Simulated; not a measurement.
**AlN (P6_3mc): O_N, q = +1**

Wanted: the geometry of O_N at charge +1 in AlN (P6_3mc), and the states that it brings. We take a cell of 72 host atoms with 1 N taken out and 1 O put in.

Main program and level: unnamed code; plane-wave PAW DFT, r2SCAN; relaxation and single points of a defect supercell at fixed charge in a uniform background.

## Step 1: Set-up

The cell holds 72 atoms: 36 Al, 35 N and 1 O. Its edges and angles: a = 9.320 Å, b = 9.320 Å, c = 9.956 Å, α = 90.0°, β = 90.0°, γ = 120.0°. It derives from AlN (space group P6_3mc). Nearest the centre at fractional (0.556, 0.444, 0.440): O35 at 0.00 Å, Al26 at 1.89 Å, Al58 at 1.89 Å, Al34 at 1.89 Å, Al33 at 1.90 Å, N28 at 3.07 Å, N32 at 3.07 Å, N60 at 3.07 Å. The cell carries charge +1.

As a file:

```xyz
72
Lattice="9.3196 0.0000 0.0000 -4.6598 8.0710 0.0000 0.0000 0.0000 9.9565" Properties=species:S:1:pos:R:3 pbc="T T T"
Al    1.5533    0.8968    2.4852
Al    0.0000    1.7936    4.9743
N     1.5533    0.8968    4.3848
N     0.0000    1.7936    1.8957
Al    1.5533    0.8968    7.4634
Al    0.0000    1.7936    9.9525
N     1.5533    0.8968    9.3631
N     0.0000    1.7936    6.8739
Al    0.0000    3.5871    2.4852
Al   -1.5533    4.4839    4.9743
N     0.0000    3.5871    4.3848
N    -1.5533    4.4839    1.8957
Al    0.0000    3.5871    7.4634
Al   -1.5533    4.4839    9.9525
N     0.0000    3.5871    9.3631
N    -1.5533    4.4839    6.8739
Al   -1.5533    6.2774    2.4852
Al   -3.1065    7.1742    4.9743
N    -1.5533    6.2774    4.3848
N    -3.1065    7.1742    1.8957
Al   -1.5533    6.2774    7.4634
Al   -3.1065    7.1742    9.9525
N    -1.5533    6.2774    9.3631
N    -3.1065    7.1742    6.8739
Al    4.6598    0.8968    2.4852
Al    3.1065    1.7936    4.9743
N     4.6598    0.8968    4.3848
N     3.1065    1.7936    1.8957
Al    4.6598    0.8968    7.4634
Al    3.1065    1.7936    9.9525
N     4.6598    0.8968    9.3631
N     3.1065    1.7936    6.8739
Al    3.1065    3.5871    2.4852
Al    1.5533    4.4839    4.9743
O     3.1065    3.5871    4.3848
N     1.5533    4.4839    1.8957
Al    3.1065    3.5871    7.4634
Al    1.5533    4.4839    9.9525
N     3.1065    3.5871    9.3631
N     1.5533    4.4839    6.8739
Al    1.5533    6.2774    2.4852
Al    0.0000    7.1742    4.9743
N     1.5533    6.2774    4.3848
N     0.0000    7.1742    1.8957
Al    1.5533    6.2774    7.4634
Al    0.0000    7.1742    9.9525
N     1.5533    6.2774    9.3631
N     0.0000    7.1742    6.8739
Al    7.7663    0.8968    2.4852
Al    6.2130    1.7936    4.9743
N     7.7663    0.8968    4.3848
N     6.2130    1.7936    1.8957
Al    7.7663    0.8968    7.4634
Al    6.2130    1.7936    9.9525
N     7.7663    0.8968    9.3631
N     6.2130    1.7936    6.8739
Al    6.2130    3.5871    2.4852
Al    4.6598    4.4839    4.9743
N     6.2130    3.5871    4.3848
N     4.6598    4.4839    1.8957
Al    6.2130    3.5871    7.4634
Al    4.6598    4.4839    9.9525
N     6.2130    3.5871    9.3631
N     4.6598    4.4839    6.8739
Al    4.6598    6.2774    2.4852
Al    3.1065    7.1742    4.9743
N     4.6598    6.2774    4.3848
N     3.1065    7.1742    1.8957
Al    4.6598    6.2774    7.4634
Al    3.1065    7.1742    9.9525
N     4.6598    6.2774    9.3631
N     3.1065    7.1742    6.8739
```

Known beforehand: the electronic dielectric constant, (4.49, 4.49, 4.72), and the static one, (8.15, 8.15, 9.65), computed on the host (DFPT, PBEsol, on the r2SCAN cell), and a cell off the functional's own equilibrium shifts the ionic part.

The cell's shortest repeat is 9.3 Å.

## Step 2: Geometry, r2SCAN

Each atom starts 0.05 Å or so off its site in a random direction: a symmetric start keeps its symmetry, and would miss off-centre moves and Jahn–Teller distortions. Forces are taken at one point at (¼, ¼, ¼). The cell holds 1 electron fewer than the neutral one, with a uniform background that keeps it neutral on the whole.

The input, qp1.relax/input.yaml:

```yaml
crystal:
  lattice:
    - [9.31956554, 9.0e-08, 0.0]
    - [-4.65978284, 8.07098046, 0.0]
    - [0.0, 0.0, 9.95647772]
  atoms:
    - { symbol: Al, position: [0.22222222, 0.11111111, 0.24960167] }
    - { symbol: Al, position: [0.11111111, 0.22222222, 0.49960167] }
    - { symbol: "N", position: [0.22222222, 0.11111111, 0.44039833] }
    - { symbol: "N", position: [0.11111111, 0.22222222, 0.19039833] }
    - { symbol: Al, position: [0.22222222, 0.11111111, 0.74960167] }
    - { symbol: Al, position: [0.11111111, 0.22222222, 0.99960167] }
    - { symbol: "N", position: [0.22222222, 0.11111111, 0.94039833] }
    - { symbol: "N", position: [0.11111111, 0.22222222, 0.69039833] }
    - { symbol: Al, position: [0.22222222, 0.44444444, 0.24960167] }
    - { symbol: Al, position: [0.11111111, 0.55555556, 0.49960167] }
    - { symbol: "N", position: [0.22222222, 0.44444444, 0.44039833] }
    - { symbol: "N", position: [0.11111111, 0.55555556, 0.19039833] }
    - { symbol: Al, position: [0.22222222, 0.44444444, 0.74960167] }
    - { symbol: Al, position: [0.11111111, 0.55555556, 0.99960167] }
    - { symbol: "N", position: [0.22222222, 0.44444444, 0.94039833] }
    - { symbol: "N", position: [0.11111111, 0.55555556, 0.69039833] }
    - { symbol: Al, position: [0.22222222, 0.77777778, 0.24960167] }
    - { symbol: Al, position: [0.11111111, 0.88888889, 0.49960167] }
    - { symbol: "N", position: [0.22222222, 0.77777778, 0.44039833] }
    - { symbol: "N", position: [0.11111111, 0.88888889, 0.19039833] }
    - { symbol: Al, position: [0.22222222, 0.77777778, 0.74960167] }
    - { symbol: Al, position: [0.11111111, 0.88888889, 0.99960167] }
    - { symbol: "N", position: [0.22222222, 0.77777778, 0.94039833] }
    - { symbol: "N", position: [0.11111111, 0.88888889, 0.69039833] }
    - { symbol: Al, position: [0.55555556, 0.11111111, 0.24960167] }
    - { symbol: Al, position: [0.44444444, 0.22222222, 0.49960167] }
    - { symbol: "N", position: [0.55555556, 0.11111111, 0.44039833] }
    - { symbol: "N", position: [0.44444444, 0.22222222, 0.19039833] }
    - { symbol: Al, position: [0.55555556, 0.11111111, 0.74960167] }
    - { symbol: Al, position: [0.44444444, 0.22222222, 0.99960167] }
    - { symbol: "N", position: [0.55555556, 0.11111111, 0.94039833] }
    - { symbol: "N", position: [0.44444444, 0.22222222, 0.69039833] }
    - { symbol: Al, position: [0.55555556, 0.44444444, 0.24960167] }
    - { symbol: Al, position: [0.44444444, 0.55555556, 0.49960167] }
    - { symbol: O, position: [0.55555556, 0.44444444, 0.44039833] }
    - { symbol: "N", position: [0.44444444, 0.55555556, 0.19039833] }
    - { symbol: Al, position: [0.55555556, 0.44444444, 0.74960167] }
    - { symbol: Al, position: [0.44444444, 0.55555556, 0.99960167] }
    - { symbol: "N", position: [0.55555556, 0.44444444, 0.94039833] }
    - { symbol: "N", position: [0.44444444, 0.55555556, 0.69039833] }
    - { symbol: Al, position: [0.55555556, 0.77777778, 0.24960167] }
    - { symbol: Al, position: [0.44444444, 0.88888889, 0.49960167] }
    - { symbol: "N", position: [0.55555556, 0.77777778, 0.44039833] }
    - { symbol: "N", position: [0.44444444, 0.88888889, 0.19039833] }
    - { symbol: Al, position: [0.55555556, 0.77777778, 0.74960167] }
    - { symbol: Al, position: [0.44444444, 0.88888889, 0.99960167] }
    - { symbol: "N", position: [0.55555556, 0.77777778, 0.94039833] }
    - { symbol: "N", position: [0.44444444, 0.88888889, 0.69039833] }
    - { symbol: Al, position: [0.88888889, 0.11111111, 0.24960167] }
    - { symbol: Al, position: [0.77777778, 0.22222222, 0.49960167] }
    - { symbol: "N", position: [0.88888889, 0.11111111, 0.44039833] }
    - { symbol: "N", position: [0.77777778, 0.22222222, 0.19039833] }
    - { symbol: Al, position: [0.88888889, 0.11111111, 0.74960167] }
    - { symbol: Al, position: [0.77777778, 0.22222222, 0.99960167] }
    - { symbol: "N", position: [0.88888889, 0.11111111, 0.94039833] }
    - { symbol: "N", position: [0.77777778, 0.22222222, 0.69039833] }
    - { symbol: Al, position: [0.88888889, 0.44444444, 0.24960167] }
    - { symbol: Al, position: [0.77777778, 0.55555556, 0.49960167] }
    - { symbol: "N", position: [0.88888889, 0.44444444, 0.44039833] }
    - { symbol: "N", position: [0.77777778, 0.55555556, 0.19039833] }
    - { symbol: Al, position: [0.88888889, 0.44444444, 0.74960167] }
    - { symbol: Al, position: [0.77777778, 0.55555556, 0.99960167] }
    - { symbol: "N", position: [0.88888889, 0.44444444, 0.94039833] }
    - { symbol: "N", position: [0.77777778, 0.55555556, 0.69039833] }
    - { symbol: Al, position: [0.88888889, 0.77777778, 0.24960167] }
    - { symbol: Al, position: [0.77777778, 0.88888889, 0.49960167] }
    - { symbol: "N", position: [0.88888889, 0.77777778, 0.44039833] }
    - { symbol: "N", position: [0.77777778, 0.88888889, 0.19039833] }
    - { symbol: Al, position: [0.88888889, 0.77777778, 0.74960167] }
    - { symbol: Al, position: [0.77777778, 0.88888889, 0.99960167] }
    - { symbol: "N", position: [0.88888889, 0.77777778, 0.94039833] }
    - { symbol: "N", position: [0.77777778, 0.88888889, 0.69039833] }
  host:
    repeats: [3, 3, 2]
    atoms:
      - { symbol: Al, position: [0.66666667, 0.33333333, 0.49920333] }
      - { symbol: Al, position: [0.33333333, 0.66666667, 0.99920333] }
      - { symbol: "N", position: [0.66666667, 0.33333333, 0.88079667] }
      - { symbol: "N", position: [0.33333333, 0.66666667, 0.38079667] }
total_charge: 1
basis:
  ecutwfc: 500
  xc_grid: 2
hamiltonian:
  xc: r2scan
  pseudopotentials: { kind: paw, paw: { folder: soft_1 } }
kpoints:
  mp_grid: { grid: [1, 1, 1], shift: [0.25, 0.25, 0.25] }
scf:
  occupations: { method: fixed }
  max_iter: 100
output:
  forces: true
  charged_corrections:
    epsilon: [4.49, 4.49, 4.72]
    static_epsilon: [8.15, 8.15, 9.65]
    defect_position: [0.555556, 0.444444, 0.440398]
relax:
  f_tol: 0.02
  max_steps: 80
  random_displacement: { amplitude: 0.05, seed: 2519 }
checkpoint:
  write: "../qp1.relax.run"
  compress: false
  write_wavefunctions: true
  write_every: 100000
```

The run is started by

```bash
$ dft run input.yaml --threads 4 --pin off --max-ram 7536MiB --backend cpu --events-out ev --progress --plain --runs-dir out
```

Numbers of over 12 decimals in the logs are rounded to 6 here.

What it wrote:

```text
[... repeated set-up lines and file paths are left out, and long positions are rounded to six places ...]
Engine: dft, x86_64-unknown-linux-gnu
Pseudopotentials: kind: paw
Pseudopotential: Al, paw, valence charge 3, recommended cutoff 500 eV (meta_gga), soft_1/Al.paw
Pseudopotential: N, paw, valence charge 5, recommended cutoff 500 eV (meta_gga), soft_1/N.paw
Pseudopotential: O, paw, valence charge 6, recommended cutoff 500 eV (meta_gga), soft_1/O.paw
Functional definition: r2SCAN
  parameter k0 = 0.174
  parameter k1 = 0.065
  parameter a1 = 4.9479
  exchange = r2scan_x(k0 = k0, k1 = k1, a1 = a1)
  correlation = r2scan_c
Crystal: 72 atoms, lattice volume = 748.907 Å³
Basis set: ecut = 500 eV, 18913 PW (Γ), exchange–correlation on 144×144×150 points (8 copies of the dense FFT grid, shifted against one another)
Bands: 216, of which v1, the nominal top of the filled ones, is band 144 counted from 1 (143 counted from 0)
Symmetry: 1 space group operations
k-points: 1
Non-local potential: Al, projectors of the file, l = 0: 2, l = 1: 2, l = 2: 1
Non-local potential: N, projectors of the file, l = 0: 2, l = 1: 2, l = 2: 1
Non-local potential: O, projectors of the file, l = 0: 2, l = 1: 2, l = 2: 1
PAW form: soft (Blöchl's): semilocal exchange-correlation on the pseudo side does not see the compensation charge
PAW frozen core: Al, regenerated for the run's functional (the file was generated under x = pbe(κ = 0.804, μ = 0.219515), c = pbe(β = 0.066725))
PAW frozen core: N, regenerated for the run's functional (the file was generated under x = pbe(κ = 0.804, μ = 0.219515), c = pbe(β = 0.066725))
PAW frozen core: O, regenerated for the run's functional (the file was generated under x = pbe(κ = 0.804, μ = 0.219515), c = pbe(β = 0.066725))
PAW one-centre angular grid: Al, 302 points (default); XC on 160 Gauss nodes
PAW one-centre angular grid: N, 302 points (default); XC on 160 Gauss nodes
PAW one-centre angular grid: O, 302 points (default); XC on 160 Gauss nodes
Initial density: superposition of atomic densities (chi_scale 0.1, normalization cell, long waves kept (reshape's long-wave potential 0.19 eV rms))
Initial wavefunctions: pseudopotential atomic-orbital guess
Functional: x = r2scan, c = r2scan; τ floored in thin density (d = 2e-4 eV/Å³)
SCF iter   1: F=—  HF=-33659.539121 eV  |F-HF|=—  |Δ(HF+E_count)|=         —  Δρ=1.40e-1  dr2=1.85e2  dr2_τ=2.01e1  ethr=3.10e-3  ⟨swp⟩=6.0  Hψ=743  notcnv=0  defer=66
preconditioner: auto → Resta (q_TF=auto, 2.327 Å⁻¹)  ε∞=3.2  [insulator: Δε(μ)=6.629 eV  Ē_g=15.366 eV  n_scr=156 (ndim 8)  ℏωp=23.0 eV  f_vac=0.000  ε∞_Penn≈3.2]
SCF iter   2: F=—  HF=-33613.047417 eV  |F-HF|=—  |Δ(HF+E_count)|=    4.65e1  Δρ=4.78e-2  dr2=1.24e1  dr2_τ=4.17e0  ethr=3.10e-3  ⟨swp⟩=4.0  Hψ=496  notcnv=0  defer=66
SCF iter   3: F=—  HF=-33616.705944 eV  |F-HF|=—  |Δ(HF+E_count)|=    3.66e0  Δρ=2.46e-2  dr2=3.14e0  dr2_τ=1.64e-1  ethr=3.10e-3  ⟨swp⟩=2.0  Hψ=376  notcnv=0  defer=67
SCF iter   4: F=—  HF=-33616.961964 eV  |F-HF|=—  |Δ(HF+E_count)|=   2.56e-1  Δρ=4.91e-3  dr2=1.29e-1  dr2_τ=1.87e-2  ethr=1.09e-3  ⟨swp⟩=3.0  Hψ=274  notcnv=0  defer=68
SCF iter   5: F=—  HF=-33616.938908 eV  |F-HF|=—  |Δ(HF+E_count)|=   2.31e-2  Δρ=1.34e-3  dr2=9.11e-3  dr2_τ=1.38e-3  ethr=4.47e-5  ⟨swp⟩=3.0  Hψ=377  notcnv=0  defer=69
SCF iter   6: F=—  HF=-33616.938786 eV  |F-HF|=—  |Δ(HF+E_count)|=   1.23e-4  Δρ=2.81e-4  dr2=6.05e-4  dr2_τ=3.37e-5  ethr=3.16e-6  ⟨swp⟩=2.0  Hψ=362  notcnv=0  defer=70
SCF iter   7: F=—  HF=-33616.938937 eV  |F-HF|=—  |Δ(HF+E_count)|=   1.51e-4  Δρ=6.11e-5  dr2=2.51e-5  dr2_τ=3.18e-6  ethr=2.10e-7  ⟨swp⟩=2.0  Hψ=296  notcnv=0  defer=70
SCF iter   8: F=-33616.938933 eV  HF=-33616.938935 eV  |F-HF|=2.25e-6  |Δ(HF+E_count)|=   1.27e-6  Δρ=2.38e-5  dr2=3.83e-6  dr2_τ=6.64e-7  ethr=3.47e-9  ⟨swp⟩=3.0  Hψ=508  notcnv=0
SCF 1 converged in 8 iterations: F = -33616.938933 eV  dr2 = 3.83e-6
  greatest PAW one-centre occupation: 0.865 electrons in one spin orbital (limit 2), on the O atom at site 34 (counted from 0), in its partial waves of l = 0
relax step   1: F+E_penalty+E_count = -33616.93893322 eV  Δ(F+E_penalty+E_count) = +0.000e0 eV  max|allowed force component| = 1.934e0 eV/Å  Δτ_max = 0.0000 Å  (8 SCF iters, dr2 threshold 1.00e-5 eV, accepted)
[... the SCF cycles and remarks between the steps are left out from here to the last step ...]
relax step   2: F+E_penalty+E_count = -33618.47777540 eV  Δ(F+E_penalty+E_count) = -1.539e0 eV  max|allowed force component| = 1.035e0 eV/Å  Δτ_max = 0.0584 Å  (6 SCF iters, dr2 threshold 1.00e-4 eV, accepted)
relax step   3: F+E_penalty+E_count = -33619.15489478 eV  Δ(F+E_penalty+E_count) = -6.771e-1 eV  max|allowed force component| = 8.055e-2 eV/Å  Δτ_max = 0.0554 Å  (5 SCF iters, dr2 threshold 6.70e-5 eV, accepted)
relax step   4: F+E_penalty+E_count = -33619.15601417 eV  Δ(F+E_penalty+E_count) = -1.119e-3 eV  max|allowed force component| = 4.163e-2 eV/Å  Δτ_max = 0.0068 Å  (5 SCF iters, dr2 threshold 4.06e-7 eV, accepted)
SCF iter   1: F=—  HF=-33619.156954 eV  |F-HF|=—  |Δ(HF+E_count)|=         —  Δρ=1.90e-4  dr2=2.92e-4  dr2_τ=1.20e-3  ethr=8.22e-7  ⟨swp⟩=4.0  Hψ=420  notcnv=0  defer=70
SCF iter   2: F=—  HF=-33619.156887 eV  |F-HF|=—  |Δ(HF+E_count)|=   6.71e-5  Δρ=1.04e-4  dr2=8.42e-5  dr2_τ=2.31e-6  ethr=1.01e-7  ⟨swp⟩=3.0  Hψ=368  notcnv=0  defer=63
SCF iter   3: F=—  HF=-33619.156358 eV  |F-HF|=—  |Δ(HF+E_count)|=   5.29e-4  Δρ=3.41e-5  dr2=6.96e-6  dr2_τ=1.68e-6  ethr=2.92e-8  ⟨swp⟩=2.0  Hψ=297  notcnv=0  defer=63
SCF iter   4: F=—  HF=-33619.156357 eV  |F-HF|=—  |Δ(HF+E_count)|=   4.01e-7  Δρ=9.51e-6  dr2=4.31e-7  dr2_τ=2.73e-8  ethr=2.42e-9  ⟨swp⟩=2.0  Hψ=294  notcnv=0  defer=63
SCF iter   5: F=-33619.156358 eV  HF=-33619.156358 eV  |F-HF|=2.61e-8  |Δ(HF+E_count)|=   2.28e-7  Δρ=2.60e-6  dr2=5.28e-8  dr2_τ=7.81e-9  ethr=3.47e-11  ⟨swp⟩=4.0  Hψ=614  notcnv=0
SCF 5 converged in 5 iterations: F = -33619.156358 eV  dr2 = 5.28e-8
relax step   5: F+E_penalty+E_count = -33619.15635758 eV  Δ(F+E_penalty+E_count) = -3.434e-4 eV  max|allowed force component| = 1.168e-2 eV/Å  Δτ_max = 0.0042 Å  (5 SCF iters, accepted)
NSCF: frozen V_eff on 1 k-points
the band table was solved once a step of the walk had ended and its energy, with any forces and stress, was formed, with the checks that follow a solve (1172 applications of the Hamiltonian). They found nothing against the state; [...]
iter 1 solved again at ethr=1.83e-11 eV; its pass at ethr=3.10e-3 eV (dr2=5.28e-8 eV) is discarded
SCF iter   1: F=—  HF=-33619.156358 eV  |F-HF|=—  |Δ(HF+E_count)|=         —  Δρ=2.60e-6  dr2=5.27e-8  dr2_τ=7.80e-9  ethr=1.83e-11  ⟨swp⟩=1.0  Hψ=602  notcnv=0
SCF iter   2: F=-33619.156358 eV  HF=-33619.156358 eV  |F-HF|=2.26e-10  |Δ(HF+E_count)|=   8.00e-9  Δρ=9.87e-7  dr2=8.60e-9  dr2_τ=9.20e-10  ethr=1.83e-11  ⟨swp⟩=3.0  Hψ=508  notcnv=0
SCF 6 converged in 2 iterations: F = -33619.156358 eV  dr2 = 8.60e-9
NSCF: frozen V_eff on 1 k-points
the band table was solved once a step of the walk had ended and its energy, with any forces and stress, was formed, with the checks that follow a solve (791 applications of the Hamiltonian). They found nothing against the state; [...]
SCF converged after 2 iterations
Free energy (F): -33619.156358 eV
Harris-Foulkes:  -33619.156358 eV  (|F-HF|=2.26e-10)
Internal energy: -33619.156358 eV  (E = F + TS)
E sigma→0 (E₀):  -33619.156358 eV
Fermi energy:    6.682199 eV
--- Per-component energies (eV) ---
  E_band       = 387.036035
  E_kinetic    = 5703.239310
  E_local      = -7764.383787  (includes V_loc(G=0)·N_el)
  E_nonlocal   = 1584.247198
  E_hartree    = 2897.170720
  E_xc         = -3469.512118
  E_vxc        = -4250.286241  (∫ρ·V_xc dr)
  E_paw        = -21812.539367  (= ΣΔE_a)
  E_vpaw       = -907.827585  (= ΣTr[D̂ρ^β])
  E_aug_tail   = 0.000778  (compensation charges beyond the density's cutoff)
  E_vtau       = 227.704897  (kinetic-family band-sum trace: ∫τ·v_τ [+ j·A + Jᵃ·Aᵃ] dr)
  E_ewald      = -10754.148491
  E_core_change = -3.230601  (= ΣΔE_core)
  E_smearing   = -0.000000  (= −TS)
  E_closure    = 0.000000  (closes the sum)
  E_deformation_potential = 17.226904  (in the stress; not in F)
  Σ components = -33619.156358   (vs F -33619.156358, Δ=0.00e0)
--- Forces (eV/Å), atoms counted from 1 ---
  atom   1  Al     0.00150571    -0.00015130    -0.00011706
  atom   2  Al    -0.00024459    -0.00255279     0.00081479
  [... 23 atoms left out ...]
  atom  26  Al    -0.00003176    -0.00280635     0.00113051
  [... 1 atom left out ...]
  atom  28  N      0.00075297    -0.00463763    -0.00076988
  [... 3 atoms left out ...]
  atom  32  N      0.00571169     0.00170714    -0.00253318
  atom  33  Al    -0.00452316     0.00153188     0.00215002
  atom  34  Al     0.00185494    -0.00185802     0.00026313
  atom  35  O     -0.00758105     0.00281206    -0.00639530
  [... 4 atoms left out ...]
  atom  40  N      0.00633503    -0.00024674    -0.00144241
  [... 17 atoms left out ...]
  atom  58  Al     0.00794536     0.00126555    -0.00304266
  [... 1 atom left out ...]
  atom  60  N      0.00610759    -0.00071885     0.00077232
  [... 3 atoms left out ...]
  atom  64  N     -0.00011175    -0.00141271    -0.00162683
  [... 8 atoms left out ...]
  max |Σ_I F_I| component: 3.47e-2 eV/Å
--- Charged-cell corrections in eV (Makov–Payne, q = +1.000 e, ε = [8.150, 8.150, 9.650]) ---
  F (periodic)     = -33619.156358  (uncorrected; the corrections below are reported, never added to it)
  E_corr1          = +0.262777  (monopole, q²α_M/2ε̄L, of the cell on which ε is isotropic)
  F Makov-Payne    = -33618.893580  (F + E_corr1; no measured alignment; for a localised charge, not one spread in a band: unchecked)
  no potential alignment in this run, which stands beside a crystal: run the host's input off dft write-host-input, and read the two finished runs by dft place-levels (neither reads a slab, a wire or a sheet, whose cell leaves a vacuum)
--- Band table (eV) ---
  k-point 0: bands = ["-13.3867", "-8.6800", "-8.3846", "-8.3715", [... 208 left out ...] "17.7299", "17.7546", "17.7735", "17.7874"]
--- Relaxed structure (5 steps of the walk, 5 accepted, 0 SCFs on fresh bases) ---
  F+E_penalty+E_count = -33619.15635758 eV   max|allowed force component| = 1.168e-2 eV/Å
  atoms:
    - { symbol: Al, position: [0.220830, 0.110586, 0.248689] }
    - { symbol: Al, position: [0.109807, 0.221641, 0.500171] }
    [... 23 atoms left out ...]
    - { symbol: Al, position: [0.440396, 0.214685, 0.501087] }
    [... 1 atom left out ...]
    - { symbol: N, position: [0.444564, 0.222440, 0.192050] }
    [... 3 atoms left out ...]
    - { symbol: N, position: [0.445164, 0.223761, 0.688724] }
    - { symbol: Al, position: [0.555336, 0.444329, 0.241160] }
    - { symbol: Al, position: [0.440544, 0.559145, 0.501119] }
    - { symbol: O, position: [0.555185, 0.444504, 0.439002] }
    [... 4 atoms left out ...]
    - { symbol: N, position: [0.445202, 0.554383, 0.688755] }
    [... 17 atoms left out ...]
    - { symbol: Al, position: [0.784938, 0.559247, 0.501113] }
    [... 1 atom left out ...]
    - { symbol: N, position: [0.777210, 0.555103, 0.192025] }
    [... 3 atoms left out ...]
    - { symbol: N, position: [0.775823, 0.554393, 0.688739] }
    [... 8 atoms left out ...]
```

It took 91 s on 4 threads of Intel Xeon Platinum 8259CL at 2.50GHz (Skylake/Cascade Lake), shared host; peak memory 1.7 GiB; 5.5 min of CPU time.

[end of part 1 of 2]

[Logs are printed without paths, hosts, clocks, repeated set-up lines and the standing remarks that a program may print on its own settings, such as how far it seeks lower states.]

[Hosts, paths, dates, database ids (printed as entryN), source tags and the programs' standing remarks are cut or masked in the printed files.]

[A defect's name tells the site on which it was built; relaxed atoms can leave that site.]

[For some hosts the program warned that the k-mesh of the response run may be too coarse for force constants and the static dielectric constant; such warnings are not shown here.]
